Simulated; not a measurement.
# TiO2: band edges, effective masses and transport, part 2 of 4

Aim: where do the bands of TiO2 have their extrema, how heavy are electrons and holes, and what Seebeck coefficient follows?

DFT PBEsol, scalar-relativistic, plane waves, PAW; PAW set soft_1.

So far, gap on the ground-state mesh (eV): step 2 (a first look on a coarse mesh) 1.40; step 3 (relaxing cell and atoms) 1.44. The relaxed cell has a = 4.843 Å (conventional setting).

### 4. Relaxation

Gaps and masses hang on the geometry, which is therefore relaxed at this level first.

Contents of input.yaml:

```yaml
crystal:
  lattice:
    - [4.8433871607, 0.0, 0.0]
    - [0.0, 4.8433871607, 0.0]
    - [0.0, 0.0, 4.8433871607]
  atoms:
    - { symbol: Ti, position: [0.5, 0.5, 0.0] }
    - { symbol: Ti, position: [0.5, 0.0, 0.5] }
    - { symbol: Ti, position: [0.0, 0.5, 0.5] }
    - { symbol: Ti, position: [0.0, 0.0, 0.0] }
    - { symbol: O, position: [0.15909421, 0.84090579, 0.34090579] }
    - { symbol: O, position: [0.84090579, 0.34090579, 0.15909421] }
    - { symbol: O, position: [0.34090579, 0.15909421, 0.84090579] }
    - { symbol: O, position: [0.65909421, 0.65909421, 0.65909421] }
    - { symbol: O, position: [0.84090579, 0.15909421, 0.65909421] }
    - { symbol: O, position: [0.15909421, 0.65909421, 0.84090579] }
    - { symbol: O, position: [0.65909421, 0.84090579, 0.15909421] }
    - { symbol: O, position: [0.34090579, 0.34090579, 0.34090579] }
kpoints:
  mp_grid: { grid: [6, 6, 6] }
hamiltonian:
  xc: pbesol
  pseudopotentials: { kind: paw, paw: { folder: soft_1 }, xc_functional: pbe }
scf:
  occupations: { method: gaussian, width: 0.02 }
output:
  forces: true
  stress: true
  eigenvalues: true
  write_density: true
  write_potential: true
  elf: true
  volumetric_format: npy
basis:
  ecutwfc: 600.0
relax:
  adjacent_minimum: "off"
  f_tol: 0.005
  max_steps: 80
  cell: { stress_tol: 0.05 }
```

Command:

```console
dft run input.yaml --threads 8 --pin off --max-ram 16384MiB --backend cpu --events-out ev --progress --plain --runs-dir out
```

Numbers of over 12 decimals in the logs are rounded to 6 here.

What it wrote:

```text
[...]
Crystal: 12 atoms, lattice volume = 113.618 Å³
Basis set: ecut = 600 eV, 3791 PW (Γ), exchange–correlation on 80×80×80 points (8 copies of the dense FFT grid, shifted against one another)
Bands: 60, of which v1, the nominal top of the filled ones, is band 48 counted from 1 (47 counted from 0)
Symmetry: 24 space group operations
[...]
k-points: 24 of 216
[...]
SCF iter   1: F=—  HF=-14397.001484 eV  |F-HF|=—  |Δ(HF+E_count)|=         —  Δρ=6.18e-2  dr2=3.83e0  ethr=3.10e-3  ⟨swp⟩=5.5  Hψ=4520  notcnv=0
[...]
SCF iter   7: F=-14396.902027 eV  HF=-14396.902027 eV  |F-HF|=1.35e-8  |Δ(HF+E_count)|=   4.38e-7  Δρ=6.90e-6  dr2=4.86e-8  ethr=1.04e-10  ⟨swp⟩=12.4  Hψ=8919  notcnv=0
SCF 1 converged in 7 iterations: F = -14396.902027 eV  dr2 = 4.86e-8
[...]
relax step   1: F+E_penalty+E_count = -14396.90202742 eV  Δ(F+E_penalty+E_count) = +0.000e0 eV  max|allowed force component| = 1.117e-3 eV/Å  Δτ_max = 0.0000 Å  P = +0.125 GPa  Ω = 113.618 Å³  (7 SCF iters, dr2 threshold 1.00e-7 eV, accepted)
Crystal: 12 atoms, lattice volume = 113.661 Å³
[...]
SCF iter   6: F=-14396.902046 eV  HF=-14396.902046 eV  |F-HF|=3.64e-12  |Δ(HF+E_count)|=  1.09e-11  Δρ=4.02e-8  dr2=1.54e-12  ethr=1.00e-12  ⟨swp⟩=4.0  Hψ=5639  notcnv=0
SCF 2 converged in 6 iterations: F = -14396.902046 eV  dr2 = 1.54e-12
[...]
relax step   2: F+E_penalty+E_count = -14396.90204603 eV  Δ(F+E_penalty+E_count) = -1.861e-5 eV  max|allowed force component| = 2.499e-4 eV/Å  Δτ_max = 0.0005 Å  P = +0.031 GPa  Ω = 113.661 Å³  energy of the carried Pulay correction = -6.680e-6 eV  (6 SCF iters, accepted)
[...]
SCF iter   1: F=—  HF=-14396.902120 eV  |F-HF|=—  |Δ(HF+E_count)|=         —  Δρ=1.31e-6  dr2=2.46e-10  ethr=1.67e-8  ⟨swp⟩=3.5  Hψ=8683  notcnv=0
eigensolver tolerance schedule: the retry pair's looser diagonalisation over-reported the residual by 65367.12 of it (diagonalisation noise at 0.55 of the residual, at the tolerance the schedule requests for it); recorded, not acted on — ethr = c·dr2/N_el stays at c = 1.0e-1
[...]
SCF iter   2: F=—  HF=-14396.902053 eV  |F-HF|=—  |Δ(HF+E_count)|=   6.65e-5  Δρ=4.83e-7  dr2=4.31e-11  ethr=1.00e-12  ⟨swp⟩=3.3  Hψ=3452  notcnv=0
[...]
SCF iter   7: F=-14396.902053 eV  HF=-14396.902053 eV  |F-HF|=1.82e-12  |Δ(HF+E_count)|=  1.82e-12  Δρ=2.66e-9  dr2=1.21e-15  ethr=1.00e-12  ⟨swp⟩=2.0  Hψ=3176  notcnv=0
SCF 3 converged in 7 iterations: F = -14396.902053 eV  dr2 = 1.21e-15
[...]
relax step   3: F+E_penalty+E_count = -14396.90205339 eV  Δ(F+E_penalty+E_count) = -7.362e-6 eV  max|allowed force component| = 2.494e-4 eV/Å  Δτ_max = 0.0000 Å  P = +0.031 GPa  Ω = 113.661 Å³  stress off target by 3.09e-2 GPa  SCF on the basis re-selected at this cell (its energy is not comparable with the rows above)  (7 SCF iters)
basis re-selected at this cell: Δ(F+E_penalty+E_count) = -7.362e-6 eV, ΔP = +0.000 GPa vs the last step (what re-selecting the basis moved, of the pressure what is left beyond the Pulay correction that the steps carried, after the strain that the cell walked since its last selection, with what the two solves' SCF thresholds leave and, on support functions, any second-order correction that the steps lacked; it is no m [...]
SCF converged after 7 iterations
Free energy (F): -14396.902053 eV
[...]
Internal energy: -14396.902053 eV  (E = F + TS)
E sigma→0 (E₀):  -14396.902053 eV
Fermi energy:    11.526609 eV
[...]
--- Forces (eV/Å), atoms counted from 1 ---
  atom   1  Ti    -0.00000000    -0.00000000     0.00000000
  atom   2  Ti     0.00000000     0.00000000    -0.00000000
  atom   3  Ti     0.00000000     0.00000000    -0.00000000
  atom   4  Ti     0.00000000     0.00000000     0.00000000
  atom   5  O      0.00024941    -0.00024941    -0.00024941
  atom   6  O     -0.00024941    -0.00024941     0.00024941
  atom   7  O     -0.00024941     0.00024941    -0.00024941
  atom   8  O      0.00024941     0.00024941     0.00024941
  atom   9  O     -0.00024941     0.00024941     0.00024941
  atom  10  O      0.00024941     0.00024941    -0.00024941
  atom  11  O      0.00024941    -0.00024941     0.00024941
  atom  12  O     -0.00024941    -0.00024941    -0.00024941
  max |Σ_I F_I| component: 1.79e-17 eV/Å
--- Stress (GPa, compression-positive) ---
        0.030940      -0.000000       0.000000
       -0.000000       0.030940       0.000000
        0.000000       0.000000       0.030940
  P = ⅓ Tr σ = 0.0309 GPa (0.309 kbar)
--- Band table (eV; the first three rows and the last of 24) ---
  k-point 0: bands = [... 44 lower, 10.2154, 10.8038, 10.8038, 10.8038, 12.5792, 12.5792, 12.5792, 12.8564, ... 8 higher]
  k-point 1: bands = [... 44 lower, 10.0082, 10.6065, 10.6898, 10.6937, 12.7338, 12.7477, 12.7511, 12.9079, ... 8 higher]
  k-point 2: bands = [... 44 lower, 9.6732, 10.4156, 10.5121, 10.6184, 12.9909, 12.9964, 13.0063, 13.0347, ... 8 higher]
  k-point 23: bands = [... 44 lower, 9.4509, 9.4509, 9.4509, 9.4509, 12.2495, 12.2495, 12.2495, 12.2495, ... 8 higher]
--- Relaxed structure (2 steps of the walk, 2 accepted, 1 SCFs on fresh bases) ---
[...]
cell:  # Å, volume = 113.6610 Å³
    - [4.843997, 0, 0.0]
    - [0, 4.843997, 0.0]
    - [0.0, 0.0, 4.843997]
  atoms:
    - { symbol: Ti, position: [0.500000, 0.500000, 0.0] }
    - { symbol: Ti, position: [0.500000, 0, 0.500000] }
    - { symbol: Ti, position: [0, 0.500000, 0.500000] }
    - { symbol: Ti, position: [0, 0, 0] }
    - { symbol: O, position: [0.159149, 0.840851, 0.340851] }
    - { symbol: O, position: [0.840851, 0.340851, 0.159149] }
    - { symbol: O, position: [0.340851, 0.159149, 0.840851] }
    - { symbol: O, position: [0.659149, 0.659149, 0.659149] }
    - { symbol: O, position: [0.840851, 0.159149, 0.659149] }
    - { symbol: O, position: [0.159149, 0.659149, 0.840851] }
    - { symbol: O, position: [0.659149, 0.840851, 0.159149] }
    - { symbol: O, position: [0.340851, 0.340851, 0.340851] }
```

It took 7 s on 8 threads of Arm Neoverse V2, shared host; peak memory 0.92 GiB.

Little changed from the start: no atom moved by 0.005 Å and no cell edge by 0.1 %.

This step gave:

```
free energy                         : -14396.9021 eV
pressure                            : 0.03094 GPa
energy per atom                     : -1199.7418 eV
volume per atom                     : 9.472 Å³/atom
gap on the ground-state mesh        : 1.446 eV
direct gap on the ground-state mesh : 1.775 eV
```

Electrostatic potential energy in the ac plane at fractional y = 0.159, with atoms of O within 0.2 Å of it. With pseudopotentials it is smooth inside the atoms' cores, unlike the true potential.

Ten even steps from '0' (-27 eV) to '9' (15 eV), each cell a mean:
```
35762269999874
67830028999986
89830028998657
99973268995004
99999877882001
99999754684004
99998632478668
99998643579999
99999866789999
99999988899999
99999999999999
78899999999987
46899999999875
24789999999863
```
Columns run along a (4.8 Å; values clipped at the 3rd and 97th percentile), rows up along c (4.8 Å). Atoms in or near the plane, at fractional coordinates: O at (0.34, 0.84), O at (0.84, 0.66).

ELF in the ac plane at fractional y = 0.159, with atoms of O within 0.2 Å of it. It is the smooth field of the valence electrons, not physical close to the nuclei.

Ten even steps from '_' (0.03) to '@' (0.81), each cell a mean:
```
--..--@@@@@@@@**..________::
__..**@@****@@##..__::==--..
::..**@@##**@@##..::##@@@@**
**..==@@@@@@%%==..++@@%%%%@@
##....++##**--__..##@@++++@@
##..____..__..::..==@@%%%%@@
==________..--==::..##@@@@%%
______::--::::--..__::====::
____..--**++::..____________
____..--**##==..____..::--..
..____::====--______--****==
________....______..==****--
::______......______--==--::
==::..==####**::____......--
```
Columns run along a (4.8 Å), rows up along c (4.8 Å). Atoms in or near the plane, at fractional coordinates: O at (0.34, 0.84), O at (0.84, 0.66).

Valence density in the ac plane at fractional y = 0.159, with atoms of O within 0.2 Å of it. It is the smooth field of the valence electrons, not physical close to the nuclei.

Ten steps, logarithmic in the rise over the least value, from '0' (0.1 e/Å³) to '9' (7.3 e/Å³), each cell a mean:
```
54467763100234
33479974102333
32479974224665
42357763236887
41134443247998
31012344346887
20012355434664
00023455322222
00124443200110
00123432001221
10012221012332
21001100012444
43111110012345
54334431001245
```
Columns run along a (4.8 Å), rows up along c (4.8 Å). Atoms in or near the plane, at fractional coordinates: O at (0.34, 0.84), O at (0.84, 0.66).

### 5. Tighter thresholds

The runs that follow take small differences, which need a base closer to rest than an ordinary relaxation gives.

Contents of input.yaml:

```yaml
crystal:
  lattice:
    - [4.8439971774, 0.0, 0.0]
    - [0.0, 4.8439971774, 0.0]
    - [0.0, 0.0, 4.8439971774]
  atoms:
    - { symbol: Ti, position: [0.5, 0.5, 0.0] }
    - { symbol: Ti, position: [0.5, 0.0, 0.5] }
    - { symbol: Ti, position: [0.0, 0.5, 0.5] }
    - { symbol: Ti, position: [0.0, 0.0, 0.0] }
    - { symbol: O, position: [0.1591489933, 0.8408510067, 0.3408510067] }
    - { symbol: O, position: [0.8408510067, 0.3408510067, 0.1591489933] }
    - { symbol: O, position: [0.3408510067, 0.1591489933, 0.8408510067] }
    - { symbol: O, position: [0.6591489933, 0.6591489933, 0.6591489933] }
    - { symbol: O, position: [0.8408510067, 0.1591489933, 0.6591489933] }
    - { symbol: O, position: [0.1591489933, 0.6591489933, 0.8408510067] }
    - { symbol: O, position: [0.6591489933, 0.8408510067, 0.1591489933] }
    - { symbol: O, position: [0.3408510067, 0.3408510067, 0.3408510067] }
kpoints:
  mp_grid: { grid: [6, 6, 6] }
hamiltonian:
  xc: pbesol
  pseudopotentials: { kind: paw, paw: { folder: soft_1 }, xc_functional: pbe }
scf:
  occupations: { method: fixed }
output:
  forces: true
  stress: true
  eigenvalues: true
basis:
  ecutwfc: 600.0
relax:
  adjacent_minimum: "off"
  f_tol: 0.001
  max_steps: 60
  cell: { stress_tol: 0.01 }
```

What it wrote:

```text
[...]
Crystal: 12 atoms, lattice volume = 113.661 Å³
Basis set: ecut = 600 eV, 3791 PW (Γ), exchange–correlation on 80×80×80 points (8 copies of the dense FFT grid, shifted against one another)
Bands: 60, of which v1, the nominal top of the filled ones, is band 48 counted from 1 (47 counted from 0)
Symmetry: 24 space group operations
[...]
k-points: 24 of 216
[...]
- { symbol: O, position: [0.159162, 0.840838, 0.340838] }
    - { symbol: O, position: [0.840838, 0.340838, 0.159162] }
    - { symbol: O, position: [0.340838, 0.159162, 0.840838] }
    - { symbol: O, position: [0.659162, 0.659162, 0.659162] }
    - { symbol: O, position: [0.840838, 0.159162, 0.659162] }
    - { symbol: O, position: [0.159162, 0.659162, 0.840838] }
    - { symbol: O, position: [0.659162, 0.840838, 0.159162] }
    - { symbol: O, position: [0.340838, 0.340838, 0.340838] }
[key lines of the parts left out:]
SCF converged after 6 iterations
Free energy (F): -14396.902053 eV
Fermi energy:    10.802171 eV
P = ⅓ Tr σ = 0.0075 GPa (0.075 kbar)
```

Wall time 6 s (8 threads); peak memory 0.92 GiB; 45 s of CPU time.

Little changed from the start: no atom moved by 0.005 Å and no cell edge by 0.1 %.

This step gave:

```yaml
pressure: 0.007463 GPa
volume_per_atom: 9.473 Å³/atom
```

### 6. Bands over the whole zone

Transport needs the bands over the whole zone. They are solved at fixed density on 10×10×10 points, with empty bands.

Contents of input.yaml:

```yaml
crystal:
  lattice:
    - [4.8441480434, 0.0, 0.0]
    - [0.0, 4.8441480434, 0.0]
    - [0.0, 0.0, 4.8441480434]
  atoms:
    - { symbol: Ti, position: [0.5, 0.5, 0.0] }
    - { symbol: Ti, position: [0.5, 0.0, 0.5] }
    - { symbol: Ti, position: [0.0, 0.5, 0.5] }
    - { symbol: Ti, position: [0.0, 0.0, 0.0] }
    - { symbol: O, position: [0.1591616911, 0.8408383089, 0.3408383089] }
    - { symbol: O, position: [0.8408383089, 0.3408383089, 0.1591616911] }
    - { symbol: O, position: [0.3408383089, 0.1591616911, 0.8408383089] }
    - { symbol: O, position: [0.6591616911, 0.6591616911, 0.6591616911] }
    - { symbol: O, position: [0.8408383089, 0.1591616911, 0.6591616911] }
    - { symbol: O, position: [0.1591616911, 0.6591616911, 0.8408383089] }
    - { symbol: O, position: [0.6591616911, 0.8408383089, 0.1591616911] }
    - { symbol: O, position: [0.3408383089, 0.3408383089, 0.3408383089] }
kpoints:
  mp_grid: { grid: [6, 6, 6] }
  band_path:
    path:
      - [[0.0, 0.0, 0.0], [0.0, 0.5, 0.0], [0.5, 0.5, 0.0], [0.0, 0.0, 0.0], [0.5, 0.5, 0.5], [0.0, 0.5, 0.0]]
      - [[0.5, 0.5, 0.5], [0.5, 0.5, 0.0], [0.5, 0.0, 0.0]]
    npoints: 8
hamiltonian:
  xc: pbesol
  pseudopotentials: { kind: paw, paw: { folder: soft_1 }, xc_functional: pbe }
scf:
  occupations: { method: gaussian, width: 0.01 }
  n_extra_bands: 18
output:
  eigenvalues: true
  boltztrap: { nscf_kmesh: [10, 10, 10] }
basis:
  ecutwfc: 600.0
checkpoint:
  read: start.run
  write: ck
  compress: false
  write_wavefunctions: false
  write_every: 100000
```

What it wrote:

```text
Warning: checkpoint.read: basis.xc_grid differs: saved 2, current 1 (points along each axis for each point of the dense box; where the key is left out runs that use forces, runs that use the stress, dielectric runs by a finite field, finite-displacement phonons, runs of phonons.displacement_patterns under a GGA or a meta-GGA, phonons by method: dfpt, dielectric runs by the response, runs on support functions, runs on [...]
[...]
Crystal: 12 atoms, lattice volume = 113.672 Å³
Basis set: ecut = 600 eV, 3791 PW (Γ)
Bands: 66, of which v1, the nominal top of the filled ones, is band 48 counted from 1 (47 counted from 0)
Symmetry: 24 space group operations
[...]
k-points: 24 of 216
[...]
SCF iter   6: F=-14396.902079 eV  HF=-14396.902079 eV  |F-HF|=3.64e-12  |Δ(HF+E_count)|=    0.00e0  Δρ=8.45e-9  dr2=7.43e-14  ethr=1.00e-12  ⟨swp⟩=1.0  Hψ=3264  notcnv=0
SCF 1 converged in 6 iterations: F = -14396.902079 eV  dr2 = 7.43e-14
[...]
NSCF: frozen V_eff on 58 k-points
[...]
SCF converged after 6 iterations
Free energy (F): -14396.902079 eV
[...]
Internal energy: -14396.902079 eV  (E = F + TS)
E sigma→0 (E₀):  -14396.902079 eV
Fermi energy:    11.525000 eV
[...]
--- Band table (eV; the first three rows and the last of 24) ---
  k-point 0: bands = [... 44 lower, 10.2144, 10.8022, 10.8022, 10.8022, 12.5776, 12.5776, 12.5776, 12.8545, ... 14 higher]
  k-point 1: bands = [... 44 lower, 10.0070, 10.6050, 10.6881, 10.6921, 12.7322, 12.7461, 12.7494, 12.9060, ... 14 higher]
  k-point 2: bands = [... 44 lower, 9.6721, 10.4141, 10.5106, 10.6169, 12.9891, 12.9947, 13.0046, 13.0330, ... 14 higher]
  k-point 23: bands = [... 44 lower, 9.4496, 9.4496, 9.4496, 9.4496, 12.2478, 12.2478, 12.2478, 12.2478, ... 14 higher]
```

Elapsed: 8.2 s, on 8 threads; peak memory 1 GiB.

The electronic bands at the labelled points (eV, zero at the Fermi level of the run; v1 is the highest filled band, c1 the lowest empty one):

```
    point     v4     v3     v2     v1    c1    c2    c3    c4
        Γ  -1.31  -0.72  -0.72  -0.72  1.05  1.05  1.05  1.33
  halfway  -1.76  -0.96  -0.93  -0.91  1.35  1.36  1.37  1.43
        X  -1.51  -1.51  -1.00  -1.00  1.50  1.50  1.65  1.65
  halfway  -1.68  -1.68  -1.43  -1.43  1.38  1.38  1.40  1.40
        M  -1.64  -1.64  -1.64  -1.64  1.40  1.40  1.40  1.40
  halfway  -1.94  -1.43  -1.13  -1.08  1.14  1.34  1.51  1.53
        Γ  -1.31  -0.72  -0.72  -0.72  1.05  1.05  1.05  1.33
  halfway  -1.63  -1.48  -1.48  -1.34  1.09  1.09  1.52  1.64
        R  -2.08  -2.08  -2.08  -2.08  0.72  0.72  0.72  0.72
  halfway  -1.65  -1.65  -1.53  -1.53  1.10  1.10  1.39  1.39
        X  -1.51  -1.51  -1.00  -1.00  1.50  1.50  1.65  1.65
jump to R  -2.08  -2.08  -2.08  -2.08  0.72  0.72  0.72  0.72
  halfway  -1.77  -1.77  -1.77  -1.77  1.12  1.12  1.12  1.12
        M  -1.64  -1.64  -1.64  -1.64  1.40  1.40  1.40  1.40
  halfway  -1.61  -1.61  -1.18  -1.18  1.22  1.22  1.56  1.56
       X1  -1.51  -1.51  -1.00  -1.00  1.50  1.50  1.65  1.65
```

On this path the gap is indirect, 1.45 eV, with the valence top at Γ and the conduction bottom at R. The least direct gap is 1.78 eV.

[end of part 2 of 4]

[Launcher and loader lines and one remark on files are left out of these logs.]

[Logs are printed without paths, hosts, clocks, repeated set-up lines and the standing remarks that a program may print on its own settings, such as how far it seeks lower states.]

[Hosts, paths, dates, database ids (printed as entryN), source tags and the programs' standing remarks are cut or masked in the printed files.]
